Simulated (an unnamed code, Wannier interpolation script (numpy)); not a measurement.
## PbSe: cost and accuracy of the Hall conductivities

Aim: repeat the whole chain for PbSe with tighter settings, and see what each step buys.

Calculated with the unnamed code; PBE, plane waves, spinors with spin–orbit coupling; Wannier interpolation.

Report form: the programs' logs are mostly left out.

## Step 1: Set-up

It takes space group Fm-3m (No. 225, cubic). The conventional cell has a = 6.121 Å, b = 6.121 Å, c = 6.121 Å, α = 90.00°, β = 90.00°, γ = 90.00°. Nearest to Pb lie 6 Se at 3.06 Å. Nearest to Se lie 6 Pb at 3.06 Å. Farther neighbours and most contacts between anions are not listed.

The cell is taken from the Crystallography Open Database. 

## Step 2: Self-consistent run, the unnamed code

Without spin–orbit coupling the spin Hall conductivity of a non-magnetic crystal vanishes, so the run uses two-component states. It also sets the energy scale for the windows of the Wannier step. A path through the zone is solved too, as a test for the model.

Contents of input.yaml:

```yaml
crystal:
  lattice:
    - [0.0, 3.06065, 3.06065]
    - [3.06065, 0.0, 3.06065]
    - [3.06065, 3.06065, 0.0]
  atoms:
    - { symbol: Pb, position: [0.0, 0.0, 0.0] }
    - { symbol: Se, position: [0.5, 0.5, 0.5] }
kpoints:
  mp_grid: { grid: [5, 5, 5] }
  band_path:
    path:
      - [0.0, 0.0, 0.0]
      - [0.5, 0.0, 0.5]
      - [0.625, 0.25, 0.625]
      - [0.375, 0.375, 0.75]
      - [0.0, 0.0, 0.0]
      - [0.5, 0.5, 0.5]
    npoints: 15
scf:
  occupations: { method: fermi_dirac, width: 0.05 }
  n_extra_bands: 8
  max_iter: 120
hamiltonian:
  xc: pbe
magnetization:
  noncollinear: true
  spin_orbit: true
output:
  write_bands: true
  eigenvalues: true
checkpoint:
  write: ck
```

Run with:

```bash
dft run input.yaml --threads 4 --pin off --max-ram 9216MiB --backend cpu --events-out ev --progress --plain --runs-dir out
```

The job ended after 3.9 s (4 threads of Intel Xeon Platinum 8488C (Sapphire Rapids), shared host; peak memory 0.67 GiB).

Read from the output:

```yaml
fermi_energy: 9.011 eV
gap_the_smaller_of_mesh_and_path: 0.205 eV
```

The run, held to time reversal, converged; its Fermi energy lies at 9.01 eV on this program's zero.

## Step 3: The Wannier set

Hall sums need up to millions of k-points, far too many to solve directly. Wannier functions carry the Hamiltonian from a coarse mesh to any point. States in the frozen window are kept exactly on the mesh, and the wide outer window gives the s and p orbitals states to project on.

Trial orbitals: Pb 6s, Pb 6p, Se 4s and Se 4p (16 spinor functions). The windows are counted from 8.92 eV, midway between the highest filled and the lowest empty state of the run before: outer to 11.2 eV above it, frozen to 2.0 eV.

input.yaml, the sections that differ from step 2:

```yaml
kpoints:
  mp_grid: { grid: [5, 5, 5] }
checkpoint:
  read: ck
output:
  wannier:
    kmesh: [3, 3, 3]
    projections:
      - { species: Pb, l: s, shell: 6 }
      - { species: Pb, l: p, shell: 6 }
      - { species: Se, l: s, shell: 4 }
      - { species: Se, l: p, shell: 4 }
    seedname: w
    disentanglement: { window: [-4.78, 20.17], frozen_window: [-4.78, 10.9] }
# crystal, scf, hamiltonian, magnetization: as in step 2
```

Elapsed: 4 s, on 4 threads; peak memory 0.67 GiB.

The run wrote the overlaps, projections and energies for the next step.

## Step 4: Interpolation on dense meshes

Now the model is summed over the zone. Several meshes show the convergence; the finer ones use the symmetry of the state to skip equivalent points.

A script picks the subspace from the projections, lowers the spread by a short descent, and takes spin and orbital operators from the orthonormalised projections. Pairs of states closer than 0.02 eV are damped in the spin and orbital sums (the key broadening serves the optics alone). Meshes are rounded to multiples of the Wannier mesh, and the results are averaged over the point group, which imposes its zeros and equalities. The tops of the windows are set anew from the energies on the Wannier mesh. 

Contents of berry.in:

```
seed = w
model = projections
fermi_energy = 8.91753
temperature = 300
threads = 4
meshes = 27 27 27  60 60 60  90 90 90
reduce_mesh = true
outer_window = -4.78 18.04
frozen_window = -4.78 11.02
subspace_iterations = 15
spread_steps = 150
start = atomic
broadening = 0.1
bands_file = bands.tsv
path = 0 0 0  0.5 0 0.5  0.625 0.25 0.625  0.375 0.375 0.75  0 0 0  0.5 0.5 0.5
check_window = 1.6
```

Run with:

```bash
python berry.py berry.in
```

The job ended after 8.2 s (4 threads; peak memory 0.11 GiB).

The model misses the run's bands near the Fermi energy by more than 50 meV r.m.s. or 400 meV, so its sums are not taken as properties.

This step gave:

```
least singular value of the projections            : 0.5578
miss along the path near the Fermi energy, r.m.s.  : 0.09938 eV
miss along the path near the Fermi energy, largest : 0.3342 eV
```

## Step 5: SCF on spinors, the unnamed code

The chain is run anew with the self-consistent mesh, the Wannier mesh and the top of the frozen window raised together, so their effects aren't told apart.

input.yaml, the sections that differ from step 3:

```yaml
kpoints:
  mp_grid: { grid: [6, 6, 6] }
  band_path:
    path:
      - [0.0, 0.0, 0.0]
      - [0.5, 0.0, 0.5]
      - [0.625, 0.25, 0.625]
      - [0.375, 0.375, 0.75]
      - [0.0, 0.0, 0.0]
      - [0.5, 0.5, 0.5]
    npoints: 15
output:
  write_bands: true
  eigenvalues: true
checkpoint:
  write: ck
# crystal, scf, hamiltonian, magnetization: as in step 3
```

Run with:

```bash
dft run input.yaml --threads 4 --pin off --max-ram 9216MiB --backend cpu --events-out ev --progress --plain --runs-dir out
```

It took 4.2 s on 4 threads; peak memory 0.68 GiB; 15 s of CPU time.

Numbers from this step:

| Quantity | Value |
| --- | --- |
| Fermi energy | 8.916 eV |
| gap, the smaller of mesh and path | 0.198 eV |

The run, held to time reversal, converged; its Fermi energy lies at 8.92 eV on this program's zero.

Against the run before, the free energy moves by 1.5 meV an atom.

## Step 6: Wannier functions

The Wannier step is made anew for this run.

Trial orbitals: Pb 6s, Pb 6p, Se 4s and Se 4p (16 spinor functions). The windows are counted from the Fermi energy of the run before: outer to 11.2 eV above it, frozen to 2.0 eV.

input.yaml, the sections that differ from step 5:

```yaml
kpoints:
  mp_grid: { grid: [6, 6, 6] }
checkpoint:
  read: ck
output:
  wannier:
    kmesh: [4, 4, 4]
    projections:
      - { species: Pb, l: s, shell: 6 }
      - { species: Pb, l: p, shell: 6 }
      - { species: Se, l: s, shell: 4 }
      - { species: Se, l: p, shell: 4 }
    seedname: w
    disentanglement:
      window: [-4.78, 20.16]
      frozen_window: [-4.78, 10.9]
      conv_tol: 1.0e-07
      mix: 1.0
    minimise: true
    conv_tol: 1.0e-05
    max_iter: 1500
    write_tb: true
# crystal, scf, hamiltonian, magnetization: as in step 5
```

It took 7.1 s on 4 threads; peak memory 0.71 GiB.

Numbers from this step:

* gauge-invariant spread: 22.81 Å²
* total spread: 28.06 Å²
* line searches of the spread: 79
* subspace iterations: 13
* mean miss of frozen states between mesh points: 0.008338 eV

## Step 7: Berry-phase sums

The script again builds its own model from the overlaps and sums it.

Contents of berry.in:

```
seed = w
model = projections
fermi_energy = 8.91580
temperature = 300
threads = 4
meshes = 28 28 28  60 60 60  88 88 88
reduce_mesh = true
outer_window = -4.78 18.03
frozen_window = -4.78 11.15
subspace_iterations = 15
spread_steps = 150
start = atomic
broadening = 0.1
bands_file = bands.tsv
path = 0 0 0  0.5 0 0.5  0.625 0.25 0.625  0.375 0.375 0.75  0 0 0  0.5 0.5 0.5
check_window = 1.6
```

Run with:

```bash
python berry.py berry.in
```

Wall time 9.2 s (4 threads); peak memory 0.15 GiB.

The model follows the run's bands within 1.6 eV of the Fermi energy to 15 meV r.m.s. and 42 meV at worst, inside the 50 and 400 meV that were set as limits.

On the meshes from coarse to fine the spin Hall component z:xy at 300 K reads 239, 239 and 239 (hbar/e) S/cm. The last step changes it by under 1 %, so at the Fermi energy the sum has settled for this model.

## Step 8: SCF on spinors, the unnamed code

input.yaml, the sections that differ from step 6:

```yaml
kpoints:
  mp_grid: { grid: [8, 8, 8] }
  band_path:
    path:
      - [0.0, 0.0, 0.0]
      - [0.5, 0.0, 0.5]
      - [0.625, 0.25, 0.625]
      - [0.375, 0.375, 0.75]
      - [0.0, 0.0, 0.0]
      - [0.5, 0.5, 0.5]
    npoints: 15
output:
  write_bands: true
  eigenvalues: true
checkpoint:
  write: ck
# crystal, scf, hamiltonian, magnetization: as in step 6
```

Run with:

```bash
dft run input.yaml --threads 4 --pin off --max-ram 9216MiB --backend cpu --events-out ev --progress --plain --runs-dir out
```

Elapsed: 5 s, on 4 threads; peak memory 0.69 GiB; 18 s of CPU time.

Read from the output:

```
Fermi energy                      : 8.922 eV
gap, the smaller of mesh and path : 0.204 eV
```

The run, held to time reversal, converged; its Fermi energy lies at 8.92 eV on this program's zero.

Against the run before, the free energy moves by 2.1 meV an atom.

## Step 9: Wannier functions

Trial orbitals: Pb 6s, Pb 6p, Se 4s and Se 4p (16 spinor functions). The windows are counted from the Fermi energy of the run before: outer to 11.2 eV above it, frozen to 2.0 eV.

input.yaml, the sections that differ from step 8:

```yaml
kpoints:
  mp_grid: { grid: [8, 8, 8] }
checkpoint:
  read: ck
output:
  wannier:
    kmesh: [5, 5, 5]
    projections:
      - { species: Pb, l: s, shell: 6 }
      - { species: Pb, l: p, shell: 6 }
      - { species: Se, l: s, shell: 4 }
      - { species: Se, l: p, shell: 4 }
    seedname: w
    disentanglement: { window: [-4.77, 20.17], frozen_window: [-4.77, 10.9] }
# crystal, scf, hamiltonian, magnetization: as in step 8
```

It took 8.9 s on 4 threads; peak memory 0.9 GiB.

The run wrote the overlaps, projections and energies for the next step.

## Step 10: Interpolation on dense meshes

Contents of berry.in:

```
seed = w
model = projections
fermi_energy = 8.92121
temperature = 300
threads = 4
meshes = 30 30 30  60 60 60  90 90 90
reduce_mesh = true
outer_window = -4.77 18.04
frozen_window = -4.77 11.37
subspace_iterations = 15
spread_steps = 150
start = atomic
broadening = 0.05
bands_file = bands.tsv
path = 0 0 0  0.5 0 0.5  0.625 0.25 0.625  0.375 0.375 0.75  0 0 0  0.5 0.5 0.5
check_window = 1.6
```

Run with:

```bash
python berry.py berry.in
```

Run time: 12 s. Hardware: 4 threads; peak memory 0.24 GiB.

The model follows the run's bands within 1.6 eV of the Fermi energy to 21 meV r.m.s. and 66 meV at worst, inside the 50 and 400 meV that were set as limits.

On the meshes from coarse to fine the spin Hall component z:xy at 300 K reads 216, 218 and 218 (hbar/e) S/cm. The last step changes it by under 1 %, so at the Fermi energy the sum has settled for this model.

## Step 11: Trends

| run | spin Hall conductivity ((hbar/e) S/cm) | miss along the path near the Fermi energy, r.m.s. (eV) | core-minutes |
| --- | --- | --- | --- |
| 420 eV, SCF 6×6×6, Wannier 4×4×4 | 239 | 0.0149 | 1.4 |
| 420 eV, SCF 8×8×8, Wannier 5×5×5 | 218 | 0.0207 | 1.7 |

The runs together, line z:xy. Table of spin Hall conductivity, z:xy by shift of the Fermi energy, zero at the neutral filling; values in (hbar/e) S/cm:

| shift of the Fermi energy (eV) | 420 eV, SCF 6×6×6, Wannier 4×4×4 | 420 eV, SCF 8×8×8, Wannier 5×5×5 |
| --- | --- | --- |
| -1.50 | 347 | 326 |
| -1.40 | 356 | 345 |
| -1.30 | 359 | 353 |
| -1.20 | 354 | 350 |
| -1.10 | 346 | 342 |
| -1.00 | 335 | 332 |
| -0.90 | 324 | 322 |
| -0.80 | 314 | 313 |
| -0.65 | 282 | 288 |
| -0.55 | 249 | 257 |
| -0.45 | 211 | 220 |
| -0.35 | 170 | 175 |
| -0.25 | 163 | 153 |
| -0.15 | 203 | 170 |
| -0.05 | 238 | 208 |
| 0.00 | 239 | 218 |
| 0.05 | 238 | 219 |
| 0.15 | 205 | 196 |
| 0.25 | 161 | 159 |
| 0.35 | 141 | 142 |
| 0.45 | 136 | 138 |
| 0.55 | 140 | 142 |
| 0.65 | 148 | 151 |
| 0.80 | 174 | 176 |
| 0.90 | 194 | 197 |
| 1.00 | 209 | 212 |
| 1.10 | 221 | 223 |
| 1.20 | 230 | 230 |
| 1.30 | 236 | 235 |
| 1.40 | 240 | 238 |
| 1.50 | 243 | 238 |

## Step 12: Summary of results

```yaml
spin_hall_conductivity_z_xy_420_ev_scf_6x6x6_wannier_4x4x4: 239 (hbar/e) S/cm
spin_hall_conductivity_z_xy_420_ev_scf_8x8x8_wannier_5x5x5: 218 (hbar/e) S/cm
```

In words: Runs whose values don't stand are left out. From the first to the last of the runs compared the spin Hall conductivity goes from 239 to 218 (hbar/e) S/cm, at 1.2 times the cost; the last two runs agree within 10 %. Some of the Wannier steps also ran the program's own minimisation, which adds to their cost and isn't used in the sums. Only the intrinsic part is computed; wherever there are carriers, scattering adds side-jump and skew parts of either sign.

[Logs and program files are shortened in this print: banners, set-up blocks, solver, clock and traceback lines can be left out without a mark of their own.]

[Logs are printed without paths, hosts, clocks, repeated set-up lines and the standing remarks that a program may print on its own settings, such as how far it seeks lower states.]

[Hosts, paths, dates, database ids (printed as entryN), source tags and the programs' standing remarks are cut or masked in the printed files.]

[Where a cell is said to come from a database of computed structures, the database is the Materials Project.]

[Lattice constants of own cells that a recipe calls measured were typed without a cited source.]
